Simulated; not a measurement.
# GaN (F-43m): optical mode 2 T2, singlet against strain, fitted and tested on a withheld row

System: GaN (F-43m), 1 N and 1 Ga in the cell. From the study “GaN (F-43m): modes against uniaxial strain along [001]”.

Method: DFT PBE, scalar-relativistic, plane waves, PAW; PAW set soft_1. Settings shared by all rows: cutoff 420 eV. With the field response the log warns that the k mesh is coarse for the force constants too, so the frequencies are to be taken as unconverged. These are harmonic frequencies at zero temperature: anharmonic shifts, linewidths and thermal expansion are left out. Only the zone centre was solved, so an instability at another wavevector cannot show here.

Without the LO-TO term; optical modes are counted from below at rest and tracked from member to member by their patterns, and modes that stay within 0.3 cm⁻¹ of each other stand once; labels, where given, are those at rest; the edges not held and the atoms are relaxed in each cell.

Results; the value marked ? is withheld:

| strain (%) | optical mode 2 T2, singlet (cm⁻¹) |
| --- | --- |
| -4 | 512.91 |
| -3 | 514.34 |
| -2 | 515.33 |
| -1 | ? |
| 0 | 515.99 |
| 1 | 515.59 |
| 2 | 514.72 |
| 3 | 513.36 |
| 4 | 511.48 |

Q: Fit the rows given and predict the optical mode 2 T2, singlet at strain = -1 %.

**Law.** A mode that keeps its pattern shifts smoothly with strain, linearly at first; a cubic holds the slope and its change. In symbols, ω = c0 + c1 x + c2 x² + c3 x³, x in %, with optical mode 2 T2, singlet in cm⁻¹.

**Fit.** Least squares on 8 rows gives c0 = 515.977, c1 = -0.14423, c2 = -0.23646 and c3 = -0.0021514.

| strain (%) | computed | fit | computed − fit |
| --- | --- | --- | --- |
| -4 | 512.91 | 512.908 | 0.002 |
| -3 | 514.34 | 514.340 | 0.000 |
| -2 | 515.33 | 515.337 | -0.007 |
| 0 | 515.99 | 515.977 | 0.013 |
| 1 | 515.59 | 515.594 | -0.004 |
| 2 | 514.72 | 514.725 | -0.005 |
| 3 | 513.36 | 513.358 | 0.002 |
| 4 | 511.48 | 511.479 | 0.001 |

At zero strain the mode shifts by -0.144 cm⁻¹, or -0.028 %, for each percent of strain.

**Prediction.** At strain = -1 % the law predicts 515.887 cm⁻¹. The computed value is 515.88 cm⁻¹, within one unit of its last digit of the prediction. The row lies between fitted rows, so this is an interpolation. The miss is of the size of the rounding of the printed values.

Wall times in the study that this comes from, which may hold more runs than are used here (PBE, GaN, 2 atoms, cutoff 420 eV), all on 4 threads of Intel Xeon Platinum 8375C at 2.90GHz (Ice Lake), shared host:

| run | k-mesh | runs | wall time |
| --- | --- | --- | --- |
| cell relaxation | 10×10×10 | 1 | 3.8 s |
| cell relaxation | 16×16×16 | 9 | 2.3 to 19 s each |
| DFPT phonons | 16×16×16 | 9 | 28 s to 1.7 min each |

[Hosts, paths, dates, database ids (printed as entryN), source tags and the programs' standing remarks are cut or masked in the printed files.]
